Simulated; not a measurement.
# Where P_Mg puts its levels in the gap of MgO (Fm-3m)

Aim: at which Fermi levels does P_Mg in MgO (Fm-3m) change its charge? The model is a cell of 54 host atoms with 1 Mg taken out and 1 P put in.

Method: place-levels on r2SCAN runs: charge-transition levels and formation energies with image-charge correction and potential alignment at the atomic sites; PAW set soft_1.

Experimental background.

For MgO, rocksalt (bulk crystal), “Electronic structure of alkaline earth and post-transition metal oxides” (2009, arxiv:0908.1581) quotes earlier work: band gap (literature experimental gap) 7.83 eV [Literature value based on experiment; other listed experimental values range from 7.7 to …].

## Step 1: The structure

The cell holds 54 atoms: 26 Mg, 27 O and 1 P. Cell: a = 8.925 Å, b = 8.925 Å, c = 8.925 Å, α = 60.0°, β = 60.0°, γ = 60.0°. It derives from MgO (space group Fm-3m). Nearest the centre at fractional (0.667, 0.667, 0.333): P51 at 0.00 Å, O28 at 2.10 Å, O44 at 2.10 Å, O32 at 2.10 Å, O34 at 2.10 Å, O46 at 2.10 Å, O50 at 2.10 Å, Mg9 at 2.98 Å.

Known beforehand: the electronic dielectric constant, 3.24, and the static one, 10.37, from a response run on this crystal (DFPT, PBEsol) at that run's own cell.

The cell's shortest repeat is 8.9 Å.

## Step 2: What was run first

Levels follow from differences of total energies between charge states, each relaxed by itself.

Random displacements of about 0.05 Å break the site symmetry at the start, so that the relaxation can reach a distorted minimum if there is one. Forces are taken at one point at (¼, ¼, ¼). The cell holds 1 electron more than the neutral one, with a uniform background that keeps it neutral on the whole.

The sampling was tested on the host first: at the k-points planned (1x1x1 shifted 0.25 0.25 0.25) its energy lies 0.020 eV an atom from the dense-mesh value, under the bound of 0.02 eV set for this test; that bounds the host's error, not the defect's.

One of the inputs; charge, spin and start change from state to state.

File qm1.relax/input.yaml:

```yaml
crystal:
  lattice:
    - [0.0, 6.31124291, 6.31124291]
    - [6.31124291, 0.0, 6.31124291]
    - [6.31124291, 6.31124291, 0.0]
  atoms:
    - { symbol: Mg, position: [0.0, 0.0, 0.0] }
    - { symbol: O, position: [0.16666667, 0.16666667, 0.16666667] }
[... 6 atom lines left out ...]
    - { symbol: Mg, position: [0.0, 0.33333333, 0.33333333] }
[... 3 atom lines left out ...]
    - { symbol: Mg, position: [0.0, 0.66666667, 0.0] }
[... 1 atom line left out ...]
    - { symbol: Mg, position: [0.0, 0.66666667, 0.33333333] }
[... 5 atom lines left out ...]
    - { symbol: Mg, position: [0.33333333, 0.0, 0.33333333] }
[... 6 atom lines left out ...]
    - { symbol: O, position: [0.5, 0.5, 0.5] }
[... 1 atom line left out ...]
    - { symbol: O, position: [0.5, 0.5, 0.83333333] }
[... 1 atom line left out ...]
    - { symbol: O, position: [0.5, 0.83333333, 0.16666667] }
    - { symbol: Mg, position: [0.33333333, 0.66666667, 0.33333333] }
    - { symbol: O, position: [0.5, 0.83333333, 0.5] }
    - { symbol: Mg, position: [0.33333333, 0.66666667, 0.66666667] }
[... 1 atom line left out ...]
    - { symbol: Mg, position: [0.66666667, 0.0, 0.0] }
[... 1 atom line left out ...]
    - { symbol: Mg, position: [0.66666667, 0.0, 0.33333333] }
[... 4 atom lines left out ...]
    - { symbol: O, position: [0.83333333, 0.5, 0.16666667] }
    - { symbol: Mg, position: [0.66666667, 0.33333333, 0.33333333] }
    - { symbol: O, position: [0.83333333, 0.5, 0.5] }
    - { symbol: Mg, position: [0.66666667, 0.33333333, 0.66666667] }
[... 1 atom line left out ...]
    - { symbol: Mg, position: [0.66666667, 0.66666667, 0.0] }
    - { symbol: O, position: [0.83333333, 0.83333333, 0.16666667] }
    - { symbol: P, position: [0.66666667, 0.66666667, 0.33333333] }
[... 1 atom line left out ...]
    - { symbol: Mg, position: [0.66666667, 0.66666667, 0.66666667] }
    - { symbol: O, position: [0.83333333, 0.83333333, 0.83333333] }
  host:
    repeats: [3, 3, 3]
    atoms:
      - { symbol: Mg, position: [0.0, 0.0, 0.0] }
      - { symbol: O, position: [0.5, 0.5, 0.5] }
total_charge: -1
basis:
  ecutwfc: 500
  xc_grid: 2
hamiltonian:
  xc: r2scan
  pseudopotentials: { kind: paw, paw: { folder: soft_1 } }
kpoints:
  mp_grid: { grid: [1, 1, 1], shift: [0.25, 0.25, 0.25] }
scf:
  occupations: { method: fixed }
  max_iter: 80
output:
  forces: true
  charged_corrections:
    epsilon: 3.24
    static_epsilon: 10.37
    defect_position: [0.666667, 0.666667, 0.333333]
relax:
  f_tol: 0.02
  max_steps: 80
  random_displacement: { amplitude: 0.05, seed: 3995 }
checkpoint:
  write: "../qm1.relax.run"
  compress: false
  write_wavefunctions: true
  write_every: 100000
```

Run with:

```console
$ dft run input.yaml --threads 4 --pin off --max-ram 7536MiB --backend cpu --events-out ev --progress --plain --runs-dir out
```

Defect states can disperse in a cell of this size, so the energy is taken again at a 2×2×2 shifted mesh, on the relaxed structure.

The run of this state that the levels use, under r2SCAN:

File qm1.point/input.yaml:

```yaml
crystal:
  checkpoint: "../qm1.relax.run"
  host: checkpoint
total_charge: -1
basis:
  ecutwfc: 500
  xc_grid: 2
hamiltonian:
  xc: r2scan
  pseudopotentials: { kind: paw, paw: { folder: soft_1 } }
kpoints:
  mp_grid: { grid: [2, 2, 2], shift: [0.5, 0.5, 0.5] }
scf:
  occupations: { method: fermi_dirac, width: 0.01 }
  max_iter: 80
output:
  forces: true
  eigenvalues: true
  charged_corrections:
    epsilon: 3.24
    static_epsilon: 10.37
    defect_position: [0.666667, 0.666667, 0.333333]
  eigenstates: { localisation: true }
  populations: true
  band_densities: [{ bands: [v1, v1] }, { bands: [c1, c1] }]
  write_density: true
  write_potential: true
  volumetric_format: npy
checkpoint:
  read: "../qm1.relax.run"
  write: "../qm1.point.run"
  compress: false
  write_wavefunctions: false
  write_every: 100000
```

Relaxations under r2SCAN at one point at (¼, ¼, ¼); times on 4 threads of Arm Neoverse V2, shared host:

| charge | moment (μB) | occupations | outcome | steps | largest displacement against the far atoms (Å) | time |
| --- | --- | --- | --- | --- | --- | --- |
| −1 | 0 | fixed | converged | 21 | 0.70 | 2.8 min |
| 0 | 1 | fixed | converged | 22 | 0.37 | 6.9 min |
| +1 | 0 | fixed | converged | 14 | 0.35 | 1.9 min |
| +2 | 1 | fixed | converged | 10 | 0.31 | 3.2 min |

Single points under r2SCAN at a 2×2×2 shifted mesh; times on 4 threads of Arm Neoverse V2, shared host:

| charge | moment (μB) | occupations | outcome | time |
| --- | --- | --- | --- | --- |
| −1 | 0 | fermi-dirac | converged | 50 s |
| 0 | 1 | fermi-dirac | converged | 1.9 min |
| +1 | 0 | fermi-dirac | converged | 51 s |
| +2 | 1 | fermi-dirac | converged | 1.9 min |

Distances (Å) from P51 to the nearest atoms after relaxation with r2SCAN:

| charge | moment (μB) | 1. | 2. | 3. | 4. | 5. | 6. |
| --- | --- | --- | --- | --- | --- | --- | --- |
| −1 | 0 | O 1.85 | O 1.86 | O 2.29 | Mg 2.50 | Mg 2.52 | Mg 2.52 |
| 0 | 1 | O 1.78 | O 1.78 | O 2.43 | O 2.44 | O 2.48 | O 2.49 |
| +1 | 0 | O 1.73 | O 1.73 | O 1.73 | O 2.49 | O 2.49 | O 2.49 |
| +2 | 1 | O 1.66 | O 1.66 | O 1.66 | O 2.30 | O 2.30 | O 2.30 |

## Step 3: place-levels, r2SCAN

A charged cell interacts with its images and the background, and its potential has another zero than the host's. place-levels removes the first by a point-charge model, screened by the static dielectric constant since the ions have relaxed around the charge, and the second by comparing potentials at atoms far from the defect.

The host is a run of the defect-free crystal in the same cutoffs, grids and k-points, so that basis and sampling errors cancel in part in the differences. The host is run in a cell of 2 atoms on a matching mesh. Its band edges are searched through the zone by a band path, so the gap is smaller than, or equal to, that on the mesh. Chemical potentials are energies per atom of Mg (hcp) and P (black phosphorus), run with the same functional and cutoff.

File levels.point.yaml:

```yaml
host:
  run: host.point.run
states: [qm1.point.run, q0_M1.point.run, qp1.point.run, qp2_M1.point.run]
geometry_from:
  qm1.point.run: qm1.relax.run
  q0_M1.point.run: q0_M1.relax.run
  qp1.point.run: qp1.relax.run
  qp2_M1.point.run: qp2_M1.relax.run
chemical_potentials:
  Mg:
    energy: -1926.407918
    dataset: "<sha256 of the dataset>"
  P:
    energy: -759.166194
    dataset: "<sha256 of the dataset>"
epsilon: 3.24
static_epsilon: 10.37
vertical:
  - { from: qm1.point.run, to: qm1.point_neutral.run }
  - { from: qp1.point.run, to: qp1.point_neutral.run }
  - { from: qp2_M1.point.run, to: qp2_M1.point_neutral.run }
```

Run with:

```console
$ dft place-levels levels.point.yaml -- --threads 4 --pin off --max-ram 7536MiB
```

Numbers of over 12 decimals in the logs are rounded to 6 here.

Output:

```text
[... repeated set-up lines and file paths are left out, and long positions are rounded to six places ...]
(+2/+1) 1.937 eV above the valence edge, 3.740 eV under the conduction edge
(+1/0) 4.617 eV above the valence edge, 1.061 eV under the conduction edge
(0/-1) 4.923 eV above the valence edge, 0.754 eV under the conduction edge
formation energy of charge +2: +1.834 eV with the Fermi level at the valence edge
formation energy of charge +1: +3.772 eV with the Fermi level at the valence edge
formation energy of charge 0: +8.389 eV with the Fermi level at the valence edge
formation energy of charge -1: +13.312 eV with the Fermi level at the valence edge
vertical -1 to 0: no energy, since no alignment is typed
  the change from vertical[0].from (qm1.point.run) to vertical[0].to (qm1.point_neutral.run): by its potential at epsilon 3.24 it stands at 0.607 0.594 0.276, with an rms radius of about 1.3 Å (0.7 0.8 0.7 Å across the planes of the cell's vectors); [...]
vertical +1 to 0: no energy, since no alignment is typed
  the change from vertical[1].from (qp1.point.run) to vertical[1].to (qp1.point_neutral.run): by its potential at epsilon 3.24 it stands at 0.547 0.548 0.477, with an rms radius of about 3.4 Å (2.1 2.1 1.5 Å across the planes of the cell's vectors); [...]
vertical +2 to 0: no energy, since no alignment is typed
  the change from vertical[2].from (qp2_M1.point.run) to vertical[2].to (qp2_M1.point_neutral.run): by its potential at epsilon 3.24 it stands at 0.654 0.694 0.319, with an rms radius of about 3.0 Å (1.8 1.7 1.8 Å across the planes of the cell's vectors); [...]
  edges by r2scan, gap 5.678 eV; the host is sampled to repeats of 17.85 Å
  the defect's cells are sampled to repeats of 17.85 Å, like sampling
  charge +2: -66301.0026 eV with its correction of +1.084 eV, at epsilon 10.37, aligned at sites: +0.0378 eV, mean over 21 atomic sites at or beyond 4.46 Å from the defect at [0.6667, 0.6667, 0.3333], with +0.000000 for the charge's moments and without [...]
  charge +1: -66291.3807 eV with its correction of +0.306 eV, at epsilon 10.37, aligned at sites: +0.0537 eV, mean over 21 atomic sites at or beyond 4.46 Å from the defect at [0.6667, 0.6667, 0.3333], with -0.000000 for the charge's moments and without [...]
  charge 0: +0.000 eV for its dipole among its images, +0.059 omitted
  charge -1: -66266.4712 eV with its correction of +0.195 eV, at epsilon 10.37, aligned at sites: +0.0573 eV, mean over 21 atomic sites at or beyond 4.46 Å from the defect at [0.6667, 0.6667, 0.3333], with +0.000000 for the charge's moments and without [...]
  of states[3] (qp2_M1.point.run): it parts from the run at its places by a charge that spreads by about 1.8 Å along one vector (1.3 Å or more is wide), by its potential at epsilon 3.24, taken for that of held ions (one typed too small widens it), where the [...]
  of states[2] (qp1.point.run): it parts from the run at its places by a charge that spreads by about 2.1 Å along one vector (1.3 Å or more is wide), by its potential at epsilon 3.24, taken for that of held ions (one typed too small widens it), where the cell [...]
  of states[1] (q0_M1.point.run): its alignment with the host at atomic sites is doubtful: the cell is too small to show whether the defect's potential has decayed: take a larger one; [...]
  of states[0] (qm1.point.run): its alignment with the host at atomic sites is doubtful: the cell is too small to show whether the defect's potential has decayed: take a larger one
  of vertical[0].to (qm1.point_neutral.run): stability_check_not_made
  of vertical[1].from (qp1.point.run): it parts from the run at its places by a charge that spreads by about 2.1 Å along one vector (1.3 Å or more is wide), by its potential at epsilon 3.24, taken for that of held ions (one typed too small widens it), where [...]
  of vertical[1].to (qp1.point_neutral.run): its moments are held at its close (magnetization.spin_locking), by a field of 0.264 eV a Bohr magneton, and its energy and levels are of the state that this holds: a run that lets them go can end lower; [...]
  of vertical[2].from (qp2_M1.point.run): stability_check_not_made; [...]
  of vertical[2].to (qp2_M1.point_neutral.run): it set out from the moments of a save, which an earlier run chose (saved_moments_taken); [...]
```

The job ended after 0.34 s (4 threads of Arm Neoverse V2, shared host).

Levels between the charges placed, in eV above the valence top:

|  | gap (eV) | (+2/+1) | (+1/0) | (0/−1) |
| --- | --- | --- | --- | --- |
| r2SCAN | 5.68 | 1.94 | 4.62 | 4.92 |

Corrections by state:

| charge | moment (μB) | image terms and alignment (eV) | band filling (eV) | ε used | over the lowest of its charge, as the program ranks them, band filling apart (eV) |
| --- | --- | --- | --- | --- | --- |
| +2 | 1.0 | 1.084 | - | 10.37 | 0.000 |
| +1 | 0.0 | 0.306 | - | 10.37 | 0.000 |
| 0 | 1.0 | 0.000 | - | - | 0.000 |
| −1 | 0.0 | 0.195 | - | 10.37 | 0.000 |

The charged structures listed were also run neutral, and place-levels reads from each pair, by the potential or the spins, how wide the charge is by which they differ; that can be the carrier of either run.

| charge | rms radius (Å) | spread where it is widest against the cell (Å) | wide from (Å) | reading |
| --- | --- | --- | --- | --- |
| +2 | 3.0 | 1.80 | 1.26 | wide |
| +1 | 3.4 | 2.14 | 1.26 | wide |
| −1 | 1.3 | 0.75 | 1.26 | narrow |

The neutral runs of these pairs need not share the spin of the lowest neutral state, and very wide values only mean spread over the cell.

From the program's caveats on the states, each cut to its opening words:

- charge +2 (1 μB): it parts from the run at its places by a charge that spreads by about 1.8 Å along one vector (1.3 Å or more is wide), by its potential at epsilon 3.24, taken [...]
- charge +2 (1 μB), +1, 0 (1 μB), −1: its alignment with the host at atomic sites is doubtful: the cell is too small to show whether the defect's potential has decayed: take a larger one
- charge +2 (1 μB): the far atoms show a dipole or second moment of the defect's charge, for which the correction takes or leaves out 0.213 eV: further moments aren't read, and [...]
- charge +2 (1 μB), 0 (1 μB): flagged: stability check not made
- charge +1: it parts from the run at its places by a charge that spreads by about 2.1 Å along one vector (1.3 Å or more is wide), by its potential at epsilon 3.24, taken [...]
- charge +1: the far atoms show a dipole or second moment of the defect's charge, for which the correction takes or leaves out 0.418 eV: further moments aren't read, and [...]
- charge 0 (1 μB): the far atoms show a dipole or second moment of the defect's charge, for which the correction takes or leaves out 0.059 eV: further moments aren't read, and [...]

The host's formation energy from the elements is -2.963 eV per atom; it sets how far the chemical potentials can move.

Limit set by the element alone; other compounds of these elements are not counted. Chemical potentials from the elements' reference states: Mg 0.00 eV, O -5.93 eV, P 0.00 eV. Formation energy by charge state (Mg-rich; gap 5.68 eV):

| charge | at valence top (eV) | at conduction bottom (eV) | correction included (eV) |
| --- | --- | --- | --- |
| +2 | 1.83 | 13.19 | 1.08 |
| +1 | 3.77 | 9.45 | 0.31 |
| 0 | 8.39 | 8.39 | 0.00 |
| −1 | 13.31 | 7.63 | 0.19 |

Fermi level (eV), lowest formation energy (eV) and a bar from the least value:
```
     0.00       1.83 
     0.52       2.87 #####
     1.03       3.90 #########
     1.55       4.93 ##############
     2.06       5.83 ##################
     2.58       6.35 #####################
     3.10       6.87 #######################
     3.61       7.39 #########################
     4.13       7.90 ############################
     4.65       8.39 ##############################
     5.16       8.15 #############################
     5.68       7.63 ###########################
```

Limit set by the element alone; other compounds of these elements are not counted. Chemical potentials from the elements' reference states: O 0.00 eV, Mg -5.93 eV, P 0.00 eV. Formation energy by charge state (O-rich; gap 5.68 eV):

| charge | at valence top (eV) | at conduction bottom (eV) | correction included (eV) |
| --- | --- | --- | --- |
| +2 | -4.09 | 7.26 | 1.08 |
| +1 | -2.15 | 3.52 | 0.31 |
| 0 | 2.46 | 2.46 | 0.00 |
| −1 | 7.39 | 1.71 | 0.19 |

(Fermi level (eV), lowest formation energy (eV)): (0.00, -4.09), (0.52, -3.06), (1.03, -2.03), (1.55, -1.00), (2.06, -0.09), (2.58, 0.43), (3.10, 0.95), (3.61, 1.46), (4.13, 1.98), (4.65, 2.46), (5.16, 2.22), (5.68, 1.71)

## Step 4: The same at the relaxations' own k-points

The relaxations' own energies give the levels at their sampling, for comparison.

File levels.relax_mesh.yaml:

```yaml
host:
  run: host.relax.run
states: [qm1.relax.run, q0_M1.relax.run, qp1.relax.run, qp2_M1.relax.run]
chemical_potentials:
  Mg:
    energy: -1926.407918
    dataset: "<sha256 of the dataset>"
  P:
    energy: -759.166194
    dataset: "<sha256 of the dataset>"
```

Run with:

```console
$ dft place-levels levels.relax_mesh.yaml -- --threads 4 --pin off --max-ram 7536MiB
```

Output:

```text
(+2/+1) 1.840 eV above the valence edge, 3.819 eV under the conduction edge
(+1/0) 4.600 eV above the valence edge, 1.059 eV under the conduction edge
(0/-1) 4.810 eV above the valence edge, 0.849 eV under the conduction edge
formation energy of charge +2: +1.840 eV with the Fermi level at the valence edge
formation energy of charge +1: +3.680 eV with the Fermi level at the valence edge
formation energy of charge 0: +8.280 eV with the Fermi level at the valence edge
formation energy of charge -1: +13.089 eV with the Fermi level at the valence edge
  edges by r2scan, gap 5.659 eV; the host is sampled to repeats of 8.93 Å
[... the lines on each state left out ...]
```

Run time: 0.11 s. Hardware: 4 threads.

Levels between neighbouring charges, in eV above the valence top:

|  | gap (eV) | (+2/+1) | (+1/0) | (0/−1) |
| --- | --- | --- | --- | --- |
| one point at (¼, ¼, ¼) | 5.66 | 1.84 | 4.60 | 4.81 |
| a 2×2×2 shifted mesh | 5.68 | 1.94 | 4.62 | 4.92 |

Going from one point at (¼, ¼, ¼) to a 2×2×2 shifted mesh moves the levels that carry no band-filling term by up to 0.11 eV and formation energies against the elements by up to 0.22 eV.

## Step 5: What came out

| Quantity | Value |
| --- | --- |
| gap of the host | 5.68 eV (r2SCAN) |
| level (plus 2/plus 1) | 1.94 eV above the valence top |
| level (plus 1/0) | 4.62 eV above the valence top |
| level (0/minus 1) | 4.92 eV above the valence top |
| lowest of the charges placed, just above the valence top (0.02 eV) | +2 |
| lowest of the charges placed, just below the conduction bottom (0.02 eV) | −1 |
| lowest formation energy at mid-gap of the charges run, Mg-rich | 6.61 eV |
| lowest formation energy at mid-gap of the charges run, O-rich | 0.69 eV |

In words: Of the charges placed (−1, 0, +1 and +2), the lowest changes at 1.94 eV (+2/+1), 4.62 eV (+1/0) and 4.92 eV (0/−1) above the valence top, in a gap of 5.68 eV. Charges above +2 and below −1 were not placed, so these runs say nothing of levels that involve them. States placed: +2 at 1 μB; +1 at 0 μB; 0 at 1 μB; −1 at 0 μB. Other spin states or structures, where not listed, weren't placed. P is taken at its element; compounds, which aren't counted here, bound the chemical potentials and would shift these formation energies. Going from one point at (¼, ¼, ¼) to a 2×2×2 shifted mesh moves the levels that carry no band-filling term by up to 0.11 eV and formation energies against the elements by up to 0.22 eV. The program doubts the alignment of potentials for at least one state, a sign that the cell is small. Keep in mind: the images are only 8.9 Å apart; r2SCAN makes the gap too small and tends to spread out bound carriers; where a gas molecule sets a chemical potential or the host's formation energy, its binding is uncorrected; force components of up to 0.16 eV/Å remain in a run at the final settings.

Comparison with the measured values:

```
                             quantity  measured           r2SCAN
band gap (least gap of the host) (eV)      7.83  5.68 (-2.15 eV)
```

Measured values from arxiv:0908.1581 (2009).

**Verdict.** The band gap is off by -2.15 eV: a clear miss. Local and semilocal functionals usually give gaps below the measured ones. Zero-point and thermal motion shift the measured gap.

[Logs are printed without paths, hosts, clocks, repeated set-up lines and the standing remarks that a program may print on its own settings, such as how far it seeks lower states.]

[Hosts, paths, dates, database ids (printed as entryN), source tags and the programs' standing remarks are cut or masked in the printed files.]

[Where a table of states has a column of steps, it counts the stored structures, which are thinned; the runs took as many ionic steps or more.]

[A defect's name tells the site on which it was built; relaxed atoms can leave that site.]

[For some hosts the program warned that the k-mesh of the response run may be too coarse for force constants and the static dielectric constant; such warnings are not shown here.]
